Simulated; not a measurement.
# The substitutional impurity Cu_B in B (R-3m) at charge 0, part 2 of 2

How does the lattice of B (R-3m) respond to Cu_B at charge 0, and which states lie at the filling edge? The model is a cell of 96 host atoms with 1 B taken out and 1 Cu put in.

Plane-wave PAW DFT, PBEsol; relaxation and single points of a defect supercell.

So far: The starting structure; Relaxation, PBEsol.

## 3. Levels and charges at this geometry

Level of this step: plane-wave PAW DFT, PBEsol; single point of a neutral defect supercell on the structure relaxed with PBEsol.

Defect states can disperse in a cell of this size, so the energy is taken again at a 2×2×2 shifted mesh, on the relaxed structure. This run also reports how far each state near the gap is spread.

The sampling is now a 2×2×2 shifted mesh.

The input, q0.point/input.yaml:

```yaml
crystal:
  checkpoint: "../q0.relax.run"
  host: checkpoint
basis:
  ecutwfc: 420
  xc_grid: 2
hamiltonian:
  xc: pbesol
kpoints:
  mp_grid: { grid: [2, 2, 2], shift: [0.5, 0.5, 0.5] }
scf:
  occupations: { method: fermi_dirac, width: 0.01 }
  max_iter: 100
output:
  forces: true
  eigenvalues: true
  charged_corrections:
    epsilon: [10.4, 10.4, 7.74]
    static_epsilon: [10.57, 10.57, 7.78]
    defect_position: [0.610283, 0.610283, 0.315817]
  eigenstates: { localisation: true }
  populations: true
  band_densities: [{ bands: [v1, v1] }, { bands: [c1, c1] }]
  write_density: true
  write_potential: true
  volumetric_format: npy
  elf: true
checkpoint:
  read: "../q0.relax.run"
  write: "../q0.point.run"
  compress: false
  write_wavefunctions: false
  write_every: 100000
```

Launch:

```sh
$ dft run input.yaml --threads 4 --pin off --max-ram 6594MiB --backend cpu --events-out ev --progress --plain --runs-dir out
```

Numbers of over 12 decimals in the logs are rounded to 6 here.

The log of the run:

```text
[...]
crystal.checkpoint: the structure is that of <dir>, a `relax` run, at its step 9: its result, under pbesol at a charge of 0 e; 96 atoms read, 0 with a starting moment; crystal.structure_sha256 for this input is
[...]
Crystal: 96 atoms, lattice volume = 686.459 Å³
Basis set: ecut = 420 eV, 13449 PW (Γ), exchange–correlation on 144×144×144 points (8 copies of the dense FFT grid, shifted against one another)
Bands: 248, of which v1, the nominal top of the filled ones, is band 152 counted from 1 (151 counted from 0)
Symmetry: 1 space group operations
[...]
k-points: 4 of 8 (time reversal used)
[...]
Stability of the state it starts from, as read at its close in the unpolarized treatment: not read negative (Ritz values of 1 − χ₀K, real part plus size of imaginary part, from 1.2 to 1.9, by its mixing steps under no symmetry)
[...]
iter 1 solved again at ethr=2.93e-4 eV; its pass at ethr=3.10e-3 eV (dr2=8.90e-1 eV) is discarded
[...]
SCF iter  11: F=-21089.245940 eV  HF=-21089.245941 eV  |F-HF|=4.58e-8  |Δ(HF+E_count)|=   4.77e-8  Δρ=1.08e-6  dr2=5.17e-8  ethr=3.29e-11  ⟨swp⟩=16.8  Hψ=7375  notcnv=0
SCF 1 converged in 11 iterations: F = -21089.245940 eV  dr2 = 5.17e-8
[...]
SCF converged after 11 iterations
Free energy (F): -21089.245940 eV
[...]
Internal energy: -21089.236983 eV  (E = F + TS)
E sigma→0 (E₀):  -21089.241462 eV
Entropy (-TS):   -0.008958 eV (-0.093 meV/atom)
Fermi energy:    9.403716 eV
[...]
--- Forces (eV/Å), atoms counted from 1 ---
  atom   1  B     -0.06279339    -0.02288711    -0.05492723
  atom   2  B      0.00023960    -0.18729121    -0.13813956
  [... 26 atoms left out ...]
  atom  29  B      0.08269815     0.02149396    -0.07942256
  [... 5 atoms left out ...]
  atom  35  B     -0.36761038    -0.15884194     0.14623031
  atom  36  B     -0.20491476     0.21281153     0.06125704
  [... 15 atoms left out ...]
  atom  52  B     -0.08541008     0.02150937    -0.08441403
  [... 5 atoms left out ...]
  atom  58  B      0.36487156    -0.15694431     0.14507806
  [... 1 atom left out ...]
  atom  60  B      0.20514580     0.21452307     0.05952135
  [... 13 atoms left out ...]
  atom  74  B      0.00131050    -0.05374617     0.05689536
  [... 4 atoms left out ...]
  atom  79  B     -0.25473901     0.17586265    -0.11545711
  atom  80  Cu    -0.00337141     0.00330916     0.20800146
  atom  81  B      0.25973856     0.17505168    -0.11713168
  [... 15 atoms left out ...]
  max |Σ_I F_I| component: 2.88e-5 eV/Å
--- Band table (eV) ---
[...]
[... further k-points left out ...]
--- Löwdin populations: 96 sites ---
  site symbol       q [e]
     0      B      3.0331
     1      B      3.0366
  [... 26 atoms left out ...]
    28      B      3.1508
  [... 5 atoms left out ...]
    34      B      3.0677
    35      B      2.9223
  [... 15 atoms left out ...]
    51      B      3.1507
  [... 5 atoms left out ...]
    57      B      3.0681
  [... 1 atom left out ...]
    59      B      2.9223
  [... 13 atoms left out ...]
    73      B      3.1108
  [... 4 atoms left out ...]
    78      B      3.1475
    79     Cu     17.8654
    80      B      3.1476
  [... 15 atoms left out ...]
  spilling = 0.005962 (of n_electrons = 304.000000)
--- Band densities, each state counted as filled ---
  window                                       electrons  max residual (eV)  cut levels
  bands: [v1, v1]                               2.000000             3.8e-9           0
  bands: [c1, c1]                               2.000000             5.3e-5           0
```

Wall time 57 s (4 threads of Arm Neoverse V2, shared host); peak memory 3.4 GiB; 3.6 min of CPU time.

Under PBEsol at a 2×2×2 shifted mesh the largest force component on this structure is 0.52 eV/Å, so it isn't at rest in these settings.

From eigenstates.tsv, first k-point; energies on the run's zero. The participation number counts the atoms that a state is spread over, of 96; bands count from 0.

```
spin  band  energy (eV)  occupation  participation  largest share on  share
both   146        8.319        2.00           56.1               B25   0.03
both   147        8.431        2.00           35.8               B78   0.07
both   148        8.564        2.00           40.6               B73   0.03
both   149        8.645        2.00           49.4               B29   0.04
both   150        9.126        2.00           37.3               B92   0.03
both   151        9.403        1.02           20.5              Cu80   0.15
both   152       10.298        0.00           31.6              Cu80   0.09
both   153       10.847        0.00           89.7               B36   0.02
both   154       10.969        0.00           83.2               B84   0.02
both   155       10.990        0.00           77.3               B10   0.02
both   156       11.093        0.00           72.6               B20   0.02
```

Valence electrons by atom (Löwdin), nearest atoms first, with the excess over far atoms of the same element, which can also hold differences between inequivalent host sites (the log counts sites from 0):

```
atom  distance from the centre (Å)  electrons  excess
Cu80                          0.27     17.865       -
 B58                          1.85      3.068   0.092
 B35                          1.86      3.068   0.091
 B74                          1.86      3.111   0.134
 B52                          1.95      3.151   0.174
 B29                          1.96      3.151   0.174
 B81                          2.11      3.148   0.171
 B79                          2.11      3.148   0.171
```

Electrostatic potential energy in the ac plane at fractional y = 0.611, through the centre, with atoms of B and Cu within 0.45 Å of it. With pseudopotentials it is smooth inside the atoms' cores, unlike the true potential.

Ten even steps from '_' (-46 eV) to '@' (13 eV), each cell a mean:
```
##++##%%@@@@@@@@%%%%####%%%%##**##%%@@@@@@%%%%%%%%%%%%%%
%%%%%%%%@@@@@@@@@@%%##++**%%%%%%%%%%@@@@@@@@%%%%##**##%%
%%##**##%%@@@@@@@@@@%%##**##%%**++##%%@@@@@@@@@@%%****##
%%++....++%%@@@@@@@@@@%%%%%%%%==__..++%%@@@@@@@@@@%%##%%
%%##::____**@@@@@@@@@@@@%%%%%%##..__..**@@@@@@@@@@@@%%%%
%%%%##--::++%%@@@@@@@@@@@@@@@@%%##----**%%@@@@@@@@@@@@%%
@@@@@@%%####%%%%%%@@@@@@@@@@@@@@@@%%%%%%%%%%@@@@@@@@@@@@
@@@@@@@@@@@@##====**@@@@@@@@@@@@@@@@@@@@##++==##@@@@@@@@
@@@@@@@@@@@@%%::__..++%%%%%%@@@@@@@@@@@@%%--__..**%%%%@@
%%@@@@@@@@@@@@**..__::####**##@@@@@@@@@@@@**..__::##%%%%
++##@@@@@@@@@@%%##==++####==--**@@@@@@@@@@%%**====##%%**
==++%%@@@@@@@@@@%%%%%%%%%%**==++%%@@@@@@@@%%%%%%%%%%%%**
****##%%@@@@@@@@%%%%####%%%%####%%@@@@@@@@@@%%%%####%%%%
%%%%%%%%@@@@@@@@@@%%##++##%%%%%%%%%%@@@@@@@@@@%%##++**%%
%%**++##%%@@@@@@@@@@%%####%%%%##==++##@@@@@@@@@@%%##**##
%%==__..++%%@@@@@@@@@@%%%%%%%%**..__..**@@@@@@@@@@%%%%%%
%%**..__..##@@@@@@@@@@@@%%%%%%##::____..**@@@@@@@@@@%%%%
%%%%##----**%%@@@@@@@@@@@@@@@@@@##::__..++%%@@@@@@@@@@%%
@@@@@@%%%%%%%%%%@@@@@@@@@@@@@@@@@@%%++++**%%@@@@@@@@@@@@
@@@@@@@@@@@@%%++==##@@@@@@@@@@@@@@@@@@%%%%##**%%@@@@@@@@
@@@@@@@@@@@@%%--__..**%%%%@@@@@@@@@@@@@@%%++..::**%%%%%%
%%@@@@@@@@@@@@**..__::##%%%%%%@@@@@@@@@@@@**..__::##%%%%
**##@@@@@@@@@@%%**====##%%**++##@@@@@@@@@@%%**::::**%%##
==++##@@@@@@@@%%%%%%##%%%%**==++%%@@@@@@@@%%%%####%%%%##
```
Columns run along a (10.1 Å; values clipped at the 3rd and 97th percentile), rows up along c (10.1 Å). Atoms in or near the plane, at fractional coordinates: B at (0.11, 0.32), B at (0.31, 0.11), B at (0.12, 0.81), B at (0.31, 0.62), Cu at (0.63, 0.30), B at (0.82, 0.09), B at (0.61, 0.82), B at (0.81, 0.61).

ELF in the ac plane at fractional y = 0.611, through the centre, with atoms of B and Cu within 0.45 Å of it. It is the smooth field of the valence electrons, not physical close to the nuclei.

Values, 13 rows by 16 columns, each cell a mean:
```
0.49 0.75 0.55 0.44 0.52 0.78 0.56 0.42 0.54 0.75 0.53 0.48 0.55 0.77 0.60 0.40
0.64 0.53 0.66 0.37 0.22 0.51 0.74 0.68 0.64 0.48 0.65 0.37 0.26 0.53 0.74 0.63
0.76 0.34 0.18 0.45 0.12 0.11 0.43 0.66 0.74 0.31 0.21 0.44 0.11 0.12 0.45 0.68
0.41 0.38 0.48 0.76 0.50 0.35 0.35 0.41 0.37 0.37 0.48 0.73 0.47 0.32 0.33 0.44
0.28 0.08 0.13 0.46 0.26 0.35 0.73 0.56 0.30 0.08 0.12 0.46 0.27 0.35 0.69 0.52
0.60 0.33 0.11 0.30 0.57 0.39 0.67 0.63 0.56 0.37 0.13 0.32 0.58 0.37 0.65 0.69
0.49 0.67 0.39 0.41 0.61 0.77 0.57 0.45 0.50 0.68 0.41 0.40 0.60 0.78 0.58 0.45
0.59 0.73 0.65 0.38 0.40 0.72 0.65 0.51 0.36 0.35 0.35 0.32 0.37 0.70 0.64 0.50
0.72 0.22 0.41 0.38 0.10 0.28 0.67 0.75 0.36 0.35 0.48 0.20 0.11 0.27 0.65 0.77
0.61 0.47 0.36 0.58 0.25 0.14 0.34 0.53 0.43 0.25 0.45 0.24 0.20 0.14 0.36 0.55
0.32 0.17 0.31 0.64 0.45 0.49 0.51 0.42 0.26 0.13 0.17 0.35 0.52 0.46 0.47 0.48
0.47 0.15 0.06 0.33 0.33 0.17 0.73 0.69 0.46 0.14 0.06 0.32 0.36 0.16 0.70 0.70
0.58 0.55 0.25 0.35 0.68 0.69 0.60 0.55 0.56 0.55 0.25 0.34 0.64 0.61 0.59 0.60
```
Columns run along a (10.1 Å), rows up along c (10.1 Å). Atoms in or near the plane, at fractional coordinates: B at (0.11, 0.32), B at (0.31, 0.11), B at (0.12, 0.81), B at (0.31, 0.62), Cu at (0.63, 0.30), B at (0.82, 0.09), B at (0.61, 0.82), B at (0.81, 0.61).

Valence density in the ac plane at fractional y = 0.611, through the centre, with atoms of B and Cu within 0.45 Å of it. It is the smooth field of the valence electrons, not physical close to the nuclei.

Values in e/Å³, 13 rows by 16 columns, each cell a mean:
```
 1  1  0  0  0  1  1  1  1  1  0  0  0  1  1  0
 1  1  1  0  0  0  1  1  1  1  1  0  0  0  1  1
 1  1  1  0  0  0  0  0  1  1  1  0  0  0  0  1
 0  0  0  1  0  0  0  0  0  0  0  0  0  0  0  0
 0  0  0  0  1  1  1  0  0  0  0  0  1  1  1  0
 1  0  0  0  1  1  1  1  1  0  0  0  1  1  1  1
 1  1  0  0  0  1  1  1  1  1  0  0  0  1  1  1
 1  1  0  0  0  1  1  1  1  1  1  0  0  1  1  1
 1  1  1  0  0  0  0  1  1  9 17  1  0  0  0  1
 0  1  1  0  0  0  0  0  0  2 15  3  0  0  0  0
 0  0  0  0  1  0  0  0  0  0  0  1  1  0  0  0
 0  0  0  0  1  1  1  1  0  0  0  0  1  1  1  1
 1  0  0  0  0  1  1  1  1  0  0  0  0  1  1  1
```
Columns run along a (10.1 Å), rows up along c (10.1 Å). Atoms in or near the plane, at fractional coordinates: B at (0.11, 0.32), B at (0.31, 0.11), B at (0.12, 0.81), B at (0.31, 0.62), Cu at (0.63, 0.30), B at (0.82, 0.09), B at (0.61, 0.82), B at (0.81, 0.61).

## 4. A variation

The first relaxation is repeated from another random start, with a change in its input.

The input, q0.try1/input.yaml:

```yaml
crystal:
  lattice:
    - [4.87650165, 2.81544954, 8.33311666]
    - [-4.87650165, 2.81544954, 8.33311666]
    - [0.0, -5.63089908, 8.33311666]
  atoms:
    - { symbol: B, position: [0.00530722, 0.32691439, 0.00530722] }
    - { symbol: B, position: [0.00530722, 0.00530722, 0.32691439] }
[... 26 atom lines left out ...]
    - { symbol: B, position: [0.49469278, 0.67308561, 0.49469278] }
[... 5 atom lines left out ...]
    - { symbol: B, position: [0.38920668, 0.68509523, 0.38920668] }
    - { symbol: B, position: [0.38920668, 0.88920668, 0.18509523] }
[... 2 atom lines left out ...]
    - { symbol: B, position: [0.32691439, 0.50530722, 0.50530722] }
[... 12 atom lines left out ...]
    - { symbol: B, position: [0.67308561, 0.49469278, 0.49469278] }
[... 5 atom lines left out ...]
    - { symbol: B, position: [0.68509523, 0.38920668, 0.38920668] }
[... 1 atom line left out ...]
    - { symbol: B, position: [0.88920668, 0.38920668, 0.18509523] }
    - { symbol: B, position: [0.50530722, 0.32691439, 0.50530722] }
[... 12 atom lines left out ...]
    - { symbol: B, position: [0.50530722, 0.50530722, 0.32691439] }
[... 4 atom lines left out ...]
    - { symbol: B, position: [0.61079332, 0.81490477, 0.11079332] }
    - { symbol: Cu, position: [0.61079332, 0.61079332, 0.31490477] }
    - { symbol: B, position: [0.81490477, 0.61079332, 0.11079332] }
[... 14 atom lines left out ...]
    - { symbol: B, position: [0.88920668, 0.88920668, 0.68509523] }
  host:
    repeats: [2, 2, 2]
    atoms:
      - { symbol: B, position: [0.01061443, 0.65382878, 0.01061443] }
      - { symbol: B, position: [0.01061443, 0.01061443, 0.65382878] }
      # ... 10 more atoms of the perfect host
basis:
  ecutwfc: 420
  xc_grid: 2
hamiltonian:
  xc: pbesol
kpoints:
  mp_grid: { grid: [1, 1, 1] }
scf:
  occupations: { method: fixed }
  max_iter: 100
output:
  forces: true
  charged_corrections:
    epsilon: [10.4, 10.4, 7.74]
    static_epsilon: [10.57, 10.57, 7.78]
    defect_position: [0.610283, 0.610283, 0.315817]
relax:
  f_tol: 0.02
  max_steps: 40
  random_displacement: { amplitude: 0.05, seed: 9193 }
  constraints:
    - { sites: [0, 1, 2, 3, 4, 6, 7, 8, 9, 10, 11, 12, 13, 14, 15, 16, 18, 19, 20, 21, 22, 24, 26, 27, 30, 31, 32, 36, 37, 39, 40, 41, 42, 43, 45, 46, 47, 48, 50, 52, 54, 55, 56, 61, 62, 63, 64, 65, 67, 68, 69, 70, 71, 75, 76, 77, 81, 82, 83, 85, 87, 88, 89, 90, 91, 92, 95], fix: xyz }
```

The log of the run:

```text
[...]
Crystal: 96 atoms, lattice volume = 686.459 Å³
Basis set: ecut = 420 eV, 13449 PW (Γ), exchange–correlation on 144×144×144 points (8 copies of the dense FFT grid, shifted against one another)
Bands: 248, of which v1, the nominal top of the filled ones, is band 152 counted from 1 (151 counted from 0)
Symmetry: 1 space group operations
k-points: 1
[...]
SCF iter   1: F=—  HF=-21085.108242 eV  |F-HF|=—  |Δ(HF+E_count)|=         —  Δρ=1.01e-2  dr2=1.39e0  ethr=1.77e-3  ⟨swp⟩=5.0  Hψ=1003  notcnv=0  defer=92
[...]
SCF iter   4: F=—  HF=-21084.817697 eV  |F-HF|=—  |Δ(HF+E_count)|=   5.62e-2  Δρ=1.42e-3  dr2=1.26e-2  ethr=1.07e-4  ⟨swp⟩=2.0  Hψ=355  notcnv=0  defer=41
automatic band count: iteration 4 solves 195 bands in place of 248: the levels show a gap, and the empty bands left out lie too high to hold charge; the band table lists the bands solved (type scf.n_extra_bands for more)
SCF iter   5: F=—  HF=-21084.814576 eV  |F-HF|=—  |Δ(HF+E_count)|=   3.12e-3  Δρ=3.37e-4  dr2=7.22e-4  ethr=4.14e-6  ⟨swp⟩=2.0  Hψ=256  notcnv=0  defer=41
[...]
SCF iter   7: F=-21084.814814 eV  HF=-21084.814814 eV  |F-HF|=4.18e-7  |Δ(HF+E_count)|=   1.36e-5  Δρ=3.58e-5  dr2=7.06e-6  ethr=3.29e-9  ⟨swp⟩=3.0  Hψ=746  notcnv=0
SCF 1 converged in 7 iterations: F = -21084.814814 eV  dr2 = 7.06e-6
[...]
relax step   1: F+E_penalty+E_count = -21084.81481373 eV  Δ(F+E_penalty+E_count) = +0.000e0 eV  max|allowed force component| = 1.125e1 eV/Å  Δτ_max = 0.0000 Å  (7 SCF iters, dr2 threshold 1.00e-5 eV, accepted)
[...]
[... 5 atoms left out ...]
  atom  35  B      0.00172378     0.00299194    -0.00175341
  atom  36  B      0.00306884     0.00267131    -0.00026040
  [... 15 atoms left out ...]
  atom  52  B      0.00805483    -0.00074274     0.00546752
  [... 5 atoms left out ...]
  atom  58  B      0.00170270    -0.00015416     0.00040967
  [... 1 atom left out ...]
  atom  60  B     -0.00351006    -0.00017520     0.00088425
  [... 13 atoms left out ...]
  atom  74  B     -0.00106632     0.00502253     0.00014984
  [... 4 atoms left out ...]
  atom  79  B      0.00760277    -0.00010163     0.00102783
  atom  80  Cu     0.00114468     0.00854052    -0.00643903
  atom  81  B     -0.01148447     0.00357483     0.00049181
  [... 15 atoms left out ...]
  max |Σ_I F_I| component: 2.13e-4 eV/Å
--- Band table (eV) ---
[...]
--- Relaxed structure (9 steps of the walk, 8 accepted, 0 SCFs on fresh bases) ---
  F+E_penalty+E_count = -21088.25924977 eV   max|allowed force component| = 1.148e-2 eV/Å
  atoms:
    - { symbol: B, position: [0.005307, 0.32691439, 0.005307] }
    - { symbol: B, position: [0.005307, 0.005307, 0.32691439] }
    [... 26 atoms left out ...]
    - { symbol: B, position: [0.482961, 0.667888, 0.518588] }
    [... 5 atoms left out ...]
    - { symbol: B, position: [0.378384, 0.684116, 0.397395] }
    - { symbol: B, position: [0.394999, 0.879999, 0.188791] }
    [... 15 atoms left out ...]
    - { symbol: B, position: [0.667867, 0.483032, 0.518537] }
    [... 5 atoms left out ...]
    - { symbol: B, position: [0.684062, 0.378501, 0.397298] }
    [... 1 atom left out ...]
    - { symbol: B, position: [0.880044, 0.394964, 0.188756] }
    [... 13 atoms left out ...]
    - { symbol: B, position: [0.498058, 0.498053, 0.334511] }
    [... 4 atoms left out ...]
    - { symbol: B, position: [0.622192, 0.817879, 0.097327] }
    - { symbol: Cu, position: [0.628276, 0.628448, 0.300477] }
    - { symbol: B, position: [0.817895, 0.622102, 0.097421] }
    [... 15 atoms left out ...]
[key lines of the parts left out:]
SCF converged after 3 iterations
Free energy (F): -21088.259250 eV
Fermi energy:    9.733887 eV
```

It took 26 s on 4 threads; peak memory 0.89 GiB; 96 s of CPU time.

The run converged with other settings, drawn as a test and not checked for convergence; the results below rest on the first set.

What was changed: neighbours alone relax (within 3.6 A).

Its energy stands 0.199 eV above that of the sound run.

From the caveats of place-levels on the PBEsol run of this state at a 2×2×2 shifted mesh, each cut to its opening words:

- charge 0: its sublattices stand up to 0.0128 Å off the host's, which by the two runs' forces adds about -0.08 eV to its energy against the host's, and moves the band [...]

## 5. What came out

- charge: 0
- total moment: none, the run has no spin polarisation
- energy gained in the first finished relaxation of this state as set up: 4.71 eV, from the randomly displaced start
- largest displacement from the ideal sites: 0.27 Å
- neighbours of Cu80: B 1.94, B 1.94, B 2.01, B 2.01, B 2.02, B 2.02 Å
- move of Cu80 off its site: 0.27 Å
- states at the filling edge: filled in part

At charge 0 the cell relaxes by 4.71 eV from its start (a figure that depends in part on that start) in its first finished relaxation; after the last one (PBEsol) atoms stand up to 0.27 Å from the ideal sites. place-levels (PBEsol) holds charge 0 at 0 μB (lowest) and 2 μB (0.09 eV over the lowest). The energy fell by 4.710 eV from the randomly displaced start; against the sites as typed, Cu80 ends farthest off, by 0.27 Å, once the mean shift is taken out. Under PBEsol at a 2×2×2 shifted mesh, some levels at the filling edge are filled in part, under a smearing of 0.01 eV. What this leaves open: PBEsol makes the gap too small and tends to spread out bound carriers; force components of up to 0.52 eV/Å remain in a run at the final settings.

[Logs are printed without paths, hosts, clocks, repeated set-up lines and the standing remarks that a program may print on its own settings, such as how far it seeks lower states.]

[Hosts, paths, dates, database ids (printed as entryN), source tags and the programs' standing remarks are cut or masked in the printed files.]

[A defect's name tells the site on which it was built; relaxed atoms can leave that site.]

[For some hosts the program warned that the k-mesh of the response run may be too coarse for force constants and the static dielectric constant; such warnings are not shown here.]
